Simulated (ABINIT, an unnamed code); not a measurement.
Entries from a set of simulations; values are calculated unless marked as measured.

**NbB2 (P6/mmm): zone-centre phonons**

The structure is hexagonal, space group P6/mmm (No. 191). Conventional cell: a = 3.072 Å, b = 3.072 Å, c = 3.280 Å, α = 90.00°, β = 90.00°, γ = 120.00°. Nearest to Nb lie 12 B at 2.42 Å. Nearest to B lie 3 B at 1.77 Å and 6 Nb at 2.42 Å. Farther neighbours are not listed.

| Quantity | Value |
| --- | --- |
| method | DFT LDA, scalar-relativistic, plane waves, JTH PAW pseudopotentials |
| program | ABINIT 10.8.3 |
| settings of one run | cutoff 18 Ha, 12×12×8 k-mesh, ecutsm 0.5 Ha, nonlocal form spherical harmonics, Gaussian occupations, smearing width 0.01 Ha, q point (0, 0, 0), tolvrs 1.00e-10 |
| cost | 3 runs, 4.3 min in all on 4 MPI ranks of Arm Neoverse N1, shared host (the runs of this entry) |
| notes | The database entry behind the starting cell differs from later determinations by our own check (an axis about 1.2 % long against later determinations). The program’s warnings: PAW SPHERES ARE OVERLAPPING!
. In a metal the frequencies hang on the k mesh and the smearing, most of all near Kohn anomalies. The runs are without spin polarisation, although the cell has an odd electron count or an open d or f shell, so a magnetic state was not tested. |
| space group after relaxation | P6/mmm |
| volume per atom | 8.94 Å³ |
| highest optical zone-centre mode (no LO-TO term) | 834.6 cm⁻¹ |
| lowest optical zone-centre mode | 444.4 cm⁻¹ |

At the LDA level the optical modes of NbB2 (P6/mmm) at the zone centre run from 444 to 835 cm⁻¹. These are harmonic frequencies at zero temperature: anharmonic shifts and linewidths and thermal expansion are left out.

[Hosts, paths, dates, database ids (printed as entryN), source tags and the programs' standing remarks are cut or masked in the printed files.]
